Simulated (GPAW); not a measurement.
Planning a run of GPAW 26.7.0 on BAs (F-43m). The input:

```python
import json
import numpy as np
from gpaw.mpi import world
from gpaw.response.g0w0 import G0W0

gw = G0W0('full.gpw',
    filename='gw',
    kpts=[0, 5],
    bands=(2, 6),
    ecut=105,
    nbands=66,
    integrate_gamma='WS',
    ppa=True,
    xc='rALDA',
    fxc_mode='GWG')
gw.calculate()
res = {mode: {k: v for k, v in r.items() if k != 'sigma_eskwn'}
       for mode, r in gw.all_results.items()}

if world.rank == 0:
    with open('result.json', 'w') as f:
        json.dump(res, f, default=lambda x: x.tolist())
```

```sh
mpirun -n 8 gpaw python run.py
```

The stored states that it reads are on a 6×6×6 mesh. Symmetry: F-43m, No. 216, cubic system. Conventional cell: a = 4.777 Å, b = 4.777 Å, c = 4.777 Å, α = 90.00°, β = 90.00°, γ = 90.00°. B has 4 As at 2.07 Å nearest. Nearest to As lie 4 B at 2.07 Å. Farther neighbours are not listed.

**Question.** Estimate wall time and host memory on 8 MPI ranks of Intel Xeon Platinum 8259CL at 2.50GHz (Skylake/Cascade Lake), shared host.

It took 46 s; on shared hardware allow 23 s to 92 s. Peak host memory was 3 GiB.

The screening grows as filled bands × empty bands × pairs of k points, times the square of the screening basis for the matrix.

[Paths, hosts, dates, memory and timing lines, banners, echoed tables and standing remarks are left out of the program output.]

[Logs are printed without paths, hosts, clocks, repeated set-up lines and the standing remarks that a program may print on its own settings, such as how far it seeks lower states.]

[Runs of the session that timed out or met a known fault of the program may be left out.]

[Hosts, paths, dates, database ids (printed as entryN), source tags and the programs' standing remarks are cut or masked in the printed files.]
